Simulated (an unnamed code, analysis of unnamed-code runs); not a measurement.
## Moving an added hole between F sites in K2TiF6 (P-3m1)

Question: does an added hole stay on the F atom where it is started in K2TiF6 (P-3m1), and if so, how high is the barrier for a hop to another F site nearby? Model: a cell of 54 host atoms.

Program: the unnamed code. Level of theory: plane-wave PAW DFT, PBEsol+U; relaxation of all atoms of a supercell at fixed charge in a uniform background; PAW set soft_1. Results are calculated unless marked as measured.

Report form: the programs' logs are mostly left out.

**1. Set-up**

The cell holds 54 atoms: 12 K, 6 Ti and 36 F. Its edges and angles: a = 9.893 Å, b = 9.893 Å, c = 9.275 Å, α = 90.0°, β = 90.0°, γ = 120.0°. It derives from K2TiF6 (space group P-3m1). Nearest the centre at fractional (0.588, 0.412, 0.250): F23 at 1.49 Å, F15 at 1.49 Å, F21 at 2.42 Å, F17 at 2.42 Å, K6 at 2.42 Å, K2 at 2.42 Å, Ti9 at 2.68 Å, Ti36 at 2.68 Å.

Hubbard terms: F p 7.0 eV. They were chosen, not fitted, to curb self-interaction in the shells named, the trial site's among them. The two sites are F15 and F23. The cell's shortest repeat is 9.3 Å.

**2. The cell without the carrier**

The neutral cell is relaxed first, from small random displacements, so that bond lengths and moments with the carrier can be set beside those of a relaxed cell without it.

neutral.relax/input.yaml

```yaml
crystal:
  lattice:
    - [8.56746881, 4.94643042, 0.0]
    - [-8.56746881, 4.94643042, 0.0]
    - [0.0, 0.0, 9.27479502]
  atoms:
    - { symbol: K, position: [0.0, 0.666667, 0.349795] }
    - { symbol: K, position: [0.333333, 0.333333, 0.349795] }
    - { symbol: K, position: [0.666667, 0.0, 0.349795] }
    - { symbol: K, position: [0.0, 0.333333, 0.150205] }
    - { symbol: K, position: [0.333333, 0.0, 0.150205] }
    - { symbol: K, position: [0.666667, 0.666667, 0.150205] }
    - { symbol: Ti, position: [0.0, 0.0, 0.0] }
    - { symbol: Ti, position: [0.333333, 0.666667, 0.0] }
[... 42 atom lines left out ...]
    - { symbol: F, position: [0.842859, 0.0, 0.612627] }
    - { symbol: F, position: [0.0, 0.842859, 0.612627] }
    - { symbol: F, position: [0.333333, 0.509526, 0.612627] }
    - { symbol: F, position: [0.666667, 0.176192, 0.612627] }
basis:
  ecutwfc: 420
  xc_grid: 2
hamiltonian:
  xc: pbesol
  hubbard:
    sites: [{ species: F, l: p, u_eff: 7.0 }]
    projectors: ortho-atomic
  pseudopotentials: { kind: paw, paw: { folder: soft_1 }, xc_functional: pbe }
kpoints:
  mp_grid: { grid: [1, 1, 1] }
scf:
  occupations: { method: fermi_dirac, width: 0.01 }
  max_iter: 120
  lower_state_search: "off"
output:
  forces: true
relax:
  f_tol: 0.02
  max_steps: 70
  random_displacement: { amplitude: 0.04, seed: 6938 }
checkpoint:
  write: "../neutral.relax.run"
  compress: false
  write_wavefunctions: true
  write_every: 100000
```

Launch:

```sh
$ dft run input.yaml --threads 4 --pin off --max-ram 9420MiB --backend cpu --events-out ev --progress --plain --runs-dir out
```

Wall time 28 s (4 threads of Arm Neoverse V1, shared host); peak memory 1.1 GiB.

The largest displacement from an ideal site is 0.081 Å.

**3. The hole on the first site**

The nearest neighbour or neighbours of the site start displaced and the site's starting moment is changed by the carrier's spin, since a carrier doesn't trap itself in the undistorted lattice.

A.relax/input.yaml

```yaml
crystal:
  lattice:
    - [8.56746881, 4.94643042, 0.0]
    - [-8.56746881, 4.94643042, 0.0]
    - [0.0, 0.0, 9.27479502]
  atoms:
    - { symbol: K, position: [9.0e-05, 0.667871, 0.341408] }
    - { symbol: K, position: [0.334178, 0.333734, 0.341307] }
    - { symbol: K, position: [0.666351, -4.3e-05, 0.341599] }
    - { symbol: K, position: [-0.000353, 0.333189, 0.158242] }
    - { symbol: K, position: [0.33369, 0.000263, 0.158012] }
    - { symbol: K, position: [0.667082, 0.668288, 0.157719] }
    - { symbol: Ti, position: [0.000578, 0.001194, 0.000381] }
    - { symbol: Ti, position: [0.332573, 0.666905, -0.000613] }
[... 42 atom lines left out ...]
    - { symbol: F, position: [0.843647, 0.000709, 0.613387] }
    - { symbol: F, position: [2.5e-05, 0.843475, 0.612972] }
    - { symbol: F, position: [0.333157, 0.509676, 0.611549] }
    - { symbol: F, position: [0.66693, 0.176901, 0.611561] }
total_charge: 1
basis:
  ecutwfc: 420
  xc_grid: 2
hamiltonian:
  xc: pbesol
  hubbard:
    sites: [{ species: F, l: p, u_eff: 7.0 }]
    projectors: ortho-atomic
  pseudopotentials: { kind: paw, paw: { folder: soft_1 }, xc_functional: pbe }
kpoints:
  mp_grid: { grid: [1, 1, 1] }
magnetization:
  spin_polarized: true
  initial_magnetization: 1
  spin_locking: { lock_magnetization: hard }
scf:
  occupations: { method: fermi_dirac, width: 0.01 }
  max_iter: 120
  lower_state_search: "off"
output:
  forces: true
relax:
  f_tol: 0.015
  max_steps: 70
  escape_saddle: false
checkpoint:
  write: "../A.relax.run"
  compress: false
  write_wavefunctions: true
  write_every: 100000
```

Elapsed: 2.4 min, on 4 threads; peak memory 1.6 GiB.

Relaxation path:

```csv
step,energy less that of the first step (eV),largest force component (eV/Å)
1,0.0000,4.1558
2,-0.9209,1.9390
3,-1.2056,0.4127
4,-1.2673,0.3727
5,-1.2826,0.1650
6,-1.2875,0.0531
7,-1.2883,0.0292
8,-1.2884,0.0233
9,-1.2886,0.0078
```

The atoms that moved most (Å):

```
atom      dx      dy      dz  length
 F15  -0.109   0.063  -0.394   0.413
  K6  -0.111   0.060  -0.338   0.361
 F50  -0.114   0.156  -0.191   0.272
 F48  -0.188   0.020  -0.191   0.269
 F54   0.052  -0.031   0.251   0.258
 K32   0.010  -0.190   0.068   0.202
 K31   0.169   0.083   0.060   0.197
  K3   0.133  -0.074  -0.079   0.171
```

The moves above count from the input, in which the site's nearest neighbours were already displaced; the distances below compare with the cell without the carrier.

Distances from F15 without and with the hole:

```
atom  without (Å)  with (Å)
Ti36         1.87      2.50
 F50         2.60      2.71
 F48         2.60      2.72
 F21         2.98      2.61
 F23         2.99      2.62
```

The largest changes of the moments are 0.94 μB on F15, 0.01 μB on F21 and 0.01 μB on F23. The largest part sits on the chosen site.

**4. The hole on the second site**

The same start is made on the second site, to get the end of the hop.

B.relax/input.yaml

```yaml
crystal:
  lattice:
    - [8.56746881, 4.94643042, 0.0]
    - [-8.56746881, 4.94643042, 0.0]
    - [0.0, 0.0, 9.27479502]
  atoms:
    - { symbol: K, position: [9.0e-05, 0.667871, 0.341408] }
    - { symbol: K, position: [0.334178, 0.333734, 0.341307] }
[... 3 atom lines left out ...]
    - { symbol: K, position: [0.667082, 0.668288, 0.157719] }
[... 8 atom lines left out ...]
    - { symbol: F, position: [0.666995, 0.49079, 0.386727] }
[... 1 atom line left out ...]
    - { symbol: F, position: [0.509905, 0.176781, 0.387103] }
[... 3 atom lines left out ...]
    - { symbol: F, position: [0.823817, 0.490889, 0.112056] }
[... 1 atom line left out ...]
    - { symbol: F, position: [0.509825, 0.334199, 0.111794], spin: 1.0 }
[... 30 atom lines left out ...]
    - { symbol: F, position: [0.66693, 0.176901, 0.611561] }
total_charge: 1
basis:
  ecutwfc: 420
  xc_grid: 2
hamiltonian:
  xc: pbesol
  hubbard:
    sites: [{ species: F, l: p, u_eff: 7.0 }]
    projectors: ortho-atomic
  pseudopotentials: { kind: paw, paw: { folder: soft_1 }, xc_functional: pbe }
kpoints:
  mp_grid: { grid: [1, 1, 1] }
magnetization:
  spin_polarized: true
  initial_magnetization: 1
  spin_locking: { lock_magnetization: hard }
scf:
  occupations: { method: fermi_dirac, width: 0.01 }
  max_iter: 120
  lower_state_search: "off"
output:
  forces: true
relax:
  f_tol: 0.015
  max_steps: 70
  escape_saddle: false
checkpoint:
  write: "../B.relax.run"
  compress: false
  write_wavefunctions: true
  write_every: 100000
```

Wall time 2.5 min (4 threads); peak memory 1.5 GiB.

Distances from F23 without and with the hole:

```csv
atom,without (Å),with (Å)
Ti9,1.87,2.50
F42,2.60,2.71
F44,2.60,2.71
F15,2.99,2.61
F17,2.99,2.61
```

The largest changes of the moments are 0.94 μB on F23, 0.01 μB on F15 and 0.01 μB on F17. The largest part sits on the chosen site.

**5. Points on the line between the two structures**

All atoms move on the straight line between the two relaxed structures, 6.97 amu^1/2 Å long in mass-weighted terms. Each point starts from the state of the point before, once from either end, so that both localised states can be followed; the midpoint is also started with the carrier shared.

A.x0500/input.yaml

```yaml
crystal:
  lattice:
    - [8.56746881, 4.94643042, 0.0]
    - [-8.56746881, 4.94643042, 0.0]
    - [0.0, 0.0, 9.27479502]
  atoms:
    - { symbol: K, position: [0.008572, 0.671665, 0.341421] }
    - { symbol: K, position: [0.318167, 0.330229, 0.359772] }
[... 3 atom lines left out ...]
    - { symbol: K, position: [0.669947, 0.682113, 0.140189] }
[... 8 atom lines left out ...]
    - { symbol: F, position: [0.666247, 0.494803, 0.361461], spin: 1.0 }
[... 1 atom line left out ...]
    - { symbol: F, position: [0.514865, 0.17988, 0.387124] }
[... 3 atom lines left out ...]
    - { symbol: F, position: [0.820211, 0.485228, 0.113031] }
[... 1 atom line left out ...]
    - { symbol: F, position: [0.505407, 0.334197, 0.138368] }
[... 30 atom lines left out ...]
    - { symbol: F, position: [0.660737, 0.172873, 0.627271] }
total_charge: 1
basis:
  ecutwfc: 420
  xc_grid: 2
hamiltonian:
  xc: pbesol
  hubbard:
    sites: [{ species: F, l: p, u_eff: 7.0 }]
    projectors: ortho-atomic
  pseudopotentials: { kind: paw, paw: { folder: soft_1 }, xc_functional: pbe }
kpoints:
  mp_grid: { grid: [1, 1, 1] }
magnetization:
  spin_polarized: true
  initial_magnetization: 1
  spin_locking: { lock_magnetization: hard }
scf:
  occupations: { method: fermi_dirac, width: 0.01 }
  max_iter: 120
  lower_state_search: "off"
output:
  forces: true
  eigenvalues: true
  eigenstates: { localisation: true }
  write_density: true
  write_potential: true
  volumetric_format: npy
checkpoint:
  read: "../A.x0375.run"
  write: "../A.x0500.run"
  compress: false
  write_wavefunctions: true
  write_every: 100000
```

The job ended after 50 s (4 threads; peak memory 1.5 GiB; 3.3 min of CPU time).

States next to the filling edge at the first k-point, on the run's own zero (eigenstates.tsv). The participation number counts the atoms that a state is spread over, of 54; bands count from 0.

```
spin  band  energy (eV)  occupation  participation  largest share on  share
down   209       -1.109        1.00           17.0               F22   0.09
down   210       -1.098        1.00           15.5               F38   0.13
down   211       -1.078        1.00           14.2               F11   0.17
down   212       -1.075        1.00           12.6               F26   0.18
down   213       -1.055        1.00           16.7               F26   0.11
down   214        0.274        1.00            2.5               F23   0.46
down   215        1.128        0.00            2.3               F15   0.48
down   216        4.165        0.00            2.1              Ti36   0.67
down   217        4.186        0.00            2.9               Ti9   0.47
down   218        4.218        0.00            3.0               Ti9   0.46
down   219        4.278        0.00            3.0               Ti9   0.46
  up   210       -1.110        1.00           19.6               F47   0.09
  up   211       -1.109        1.00           17.1               F22   0.09
  up   212       -1.098        1.00           15.6               F38   0.13
  up   213       -1.079        1.00           13.6               F11   0.17
  up   214       -1.075        1.00           12.6               F26   0.18
  up   215       -1.056        1.00           16.7               F26   0.11
  up   216        4.158        0.00            2.6              Ti36   0.56
  up   217        4.182        0.00            2.2              Ti36   0.64
  up   218        4.210        0.00            2.3               Ti9   0.62
  up   219        4.245        0.00            2.7               Ti9   0.54
  up   220        4.297        0.00            2.7              Ti36   0.55
```

Under PBEsol+U (7 eV) at the zone centre alone, the highest filled state is spin down, spread over 2 of 54 atoms, and the lowest empty one, 0.85 eV above it, is spin down, spread over 2 of 54 atoms.

The largest moments in the atoms' spheres: F15 0.49, F23 0.47, F48 0.01, F44 0.01, Ti36 0.00, Ti9 0.00 μB.

Spin density in the ac plane at fractional y = 0.412, through the centre.

Ten even steps from '_' (-0.01 e/Å³) to '@' (0.11 e/Å³), each cell a mean:
```
________________________________________________________
________________________________________________________
________________________________________________________
________________________________________________________
________________________________________________________
________________________________________________________
________________________________________________________
________________________________________________________
________________________________________________________
________________________________________________________
________________________________________________________
________________________________________________________
________________________________________________________
________________________________________________________
________________________________..--..__________________
______________________________..==@@##..________________
________________________________::++==..________________
________________________________________________________
____________________________..::..______________________
____________________________::##**::____________________
____________________________..++++::____________________
________________________________________________________
________________________________________________________
________________________________________________________
```
Columns run along a (9.9 Å), rows up along c (9.3 Å).

Valence density in the ac plane at fractional y = 0.412, through the centre. It is the smooth field of the valence electrons, not physical close to the nuclei.

Values in e/Å³, 13 rows by 16 columns, each cell a mean:
```
0.0 0.1 0.2 0.1 0.1 0.1 0.1 0.0 0.1 0.6 1.0 1.3 0.5 0.4 0.3 0.1
0.1 0.3 0.4 0.1 0.2 1.0 1.0 0.2 0.1 0.7 0.9 0.3 0.3 1.2 1.0 0.1
0.1 0.1 0.1 0.1 0.2 1.0 1.0 0.2 0.0 0.1 0.1 0.0 0.1 0.3 0.3 0.1
0.6 0.5 0.1 0.0 0.1 0.2 0.1 0.1 0.1 0.1 0.0 0.0 0.1 0.1 0.0 0.1
1.3 1.2 0.2 0.1 0.4 0.2 0.1 0.2 1.0 0.7 0.1 0.3 0.6 0.3 0.0 0.3
0.3 0.3 0.1 0.1 0.3 0.2 0.0 0.2 1.2 0.9 0.3 0.7 0.9 0.3 0.0 0.1
0.0 0.1 0.1 0.1 0.1 0.1 0.1 0.1 0.1 0.2 0.4 0.9 0.4 0.2 0.1 0.0
0.0 0.3 0.4 0.1 0.2 0.8 0.6 0.1 0.1 0.4 0.6 0.3 0.2 0.8 0.6 0.1
0.0 0.2 0.3 0.1 0.3 1.1 0.9 0.2 0.1 0.4 0.7 0.2 0.1 0.4 0.3 0.1
0.3 0.2 0.1 0.0 0.1 0.2 0.2 0.1 0.1 0.1 0.1 0.0 0.0 0.1 0.0 0.1
1.3 1.1 0.2 0.1 0.2 0.1 0.0 0.1 0.6 0.4 0.1 0.1 0.4 0.3 0.1 0.3
0.8 0.6 0.1 0.1 0.4 0.3 0.1 0.2 0.8 0.6 0.1 0.4 1.4 0.7 0.1 0.2
0.1 0.1 0.0 0.1 0.1 0.1 0.0 0.0 0.1 0.2 0.4 1.3 0.8 0.3 0.1 0.0
```
Columns run along a (9.9 Å), rows up along c (9.3 Å).

Electrostatic potential energy in the ac plane at fractional y = 0.412, through the centre. With pseudopotentials it is smooth inside the atoms' cores, unlike the true potential.

Ten even steps from '_' (-18 eV) to '@' (10 eV), each cell a mean:
```
@@@@@@@@@@@@@@@@@@%%%%%%@@@@@@@@%%**::______==##%%@@@@@@
@@@@@@@@@@@@@@@@%%##**##%%%%@@@@##----::..--**####@@@@@@
@@@@@@@@@@@@@@%%**--..--**%%@@@@##--==****####==::**@@@@
@@@@@@@@@@@@@@%%++..____++%%@@@@@@%%%%%%%%%%%%**==##@@@@
@@@@@@@@@@@@@@%%**::__::**%%@@@@@@@@@@@@@@@@@@@@@@@@@@@@
%%##%%%%@@@@@@%%%%**++**##%%@@@@@@@@@@@@@@@@@@@@@@@@@@%%
++==++##%%@@@@@@@@%%%%%%%%@@@@@@@@@@@@@@@@@@@@@@@@@@%%##
::__..++%%@@@@@@@@@@@@@@@@@@@@@@@@@@@@@@@@@@@@@@@@@@%%**
::__..++%%@@@@@@@@@@@@@@@@@@**==**%%%%%%######@@@@@@%%**
++--==**%%@@@@@@@@@@@@@@@@@@==..==##**++++==++%%@@@@%%##
######%%@@@@@@@@@@@@@@@@@@@@##++####==..__--**%%@@@@@@%%
@@@@@@@@@@@@@@@@@@@@@@@@@@@@@@@@%%**::____..++%%@@@@@@@@
@@@@@@@@@@@@@@@@%%%%%%%%%%@@@@@@%%##==..__--**%%@@@@@@@@
@@@@@@@@@@@@@@%%##++==**##%%@@@@%%##**++++**######%%@@@@
@@@@@@@@@@@@@@%%++..__--**%%@@@@%%****####%%%%**++%%@@@@
@@@@@@@@@@@@@@%%++..__::**%%@@@@%%****%%@@@@@@@@%%@@@@@@
@@@@@@@@@@@@@@%%##==--++##%%@@@@@@%%%%@@@@@@@@@@@@@@@@@@
######%%@@@@@@@@%%####%%%%@@@@@@@@@@@@@@@@@@@@@@@@@@@@%%
==--==##%%@@@@@@@@@@@@@@@@@@@@@@@@@@@@@@@@@@@@@@@@@@%%##
..__..++%%@@@@@@@@@@@@@@@@@@%%**%%@@@@@@@@@@%%@@@@@@%%++
::__..++%%@@@@@@@@@@@@@@@@@@**==**%%%%%%%%++--##@@@@%%**
++==++##%%@@@@@@@@@@@@@@@@@@%%##%%%%##****--::**@@@@%%##
%%%%%%%%@@@@@@@@@@@@@@@@@@@@@@@@%%##++....--++%%@@@@@@%%
@@@@@@@@@@@@@@@@@@@@@@@@@@@@@@@@%%**::______==##%%@@@@@@
```
Columns run along a (9.9 Å; values clipped at the 3rd and 97th percentile), rows up along c (9.3 Å).

Free energies from the first end:

```
started from  fraction  energy (eV)  moment change on F15 (μB)  on F23 (μB)
  first site         0        0.000                       0.94         0.01
  first site     0.125        0.070                       0.94         0.01
  first site      0.25        0.253                       0.92         0.02
  first site     0.375        0.516                       0.89         0.05
  first site       0.5        0.784                       0.49         0.47
  first site     0.625        0.517                       0.05         0.89
 second site     0.875        0.070                       0.01         0.94
 second site      0.75        0.254                       0.02         0.92
 second site     0.625        0.517                       0.05         0.89
 second site       0.5        0.784                       0.49         0.47
 second site     0.375        0.516                       0.89         0.05
      shared       0.5        0.784                       0.49         0.47
 second site         1        0.000                       0.01         0.94
```

**6. Results**

```yaml
barrier_forward: 0.78 eV
barrier_backward: 0.78 eV
distance_of_the_two_sites_without_the_carrier: 2.99 Å
carrier_at_the_midpoint: shared
```

On this line the hole must cross 0.78 eV to hop 2.99 Å; both ends have the same energy within 0.005 eV. At the midpoint the lowest state found shares the carrier between both sites, and no finished start kept it on one. That fits an adiabatic hop but does not prove it, since self-interaction left by this U favours sharing too. With an assumed attempt frequency of 1e13 per second the rate at 300 K would be 7e-01 per second for this barrier, if every crossing succeeded. A straight line need not be the lowest path, so the true barrier at this U can be lower, or higher if the ends can still break their symmetry. A shorter hop, 2.60 Å to F50, was not computed. No run compares the localised hole with one spread in the band, so its binding is unknown and the barrier may exceed it. Holes in halides commonly bind two halogen atoms into a pair. A U on single atoms favours the one-atom state followed here, and no pair was tried, so these numbers may not belong to the actual polaron. The program's search for lower electronic states was switched off in all runs, so that each state is followed; none is shown to be the lowest at its structure. No image-charge correction is applied; it nearly cancels along the line while the charge stays localised. Keep in mind: sampling at the zone centre alone can move energies of charged and open-shell states by tenths of an eV or more in cells of this size; gap and trapping depend on the U chosen (F p 7.0 eV).

[Logs are printed without paths, hosts, clocks, repeated set-up lines and the standing remarks that a program may print on its own settings, such as how far it seeks lower states.]

[Hosts, paths, dates, database ids (printed as entryN), source tags and the programs' standing remarks are cut or masked in the printed files.]
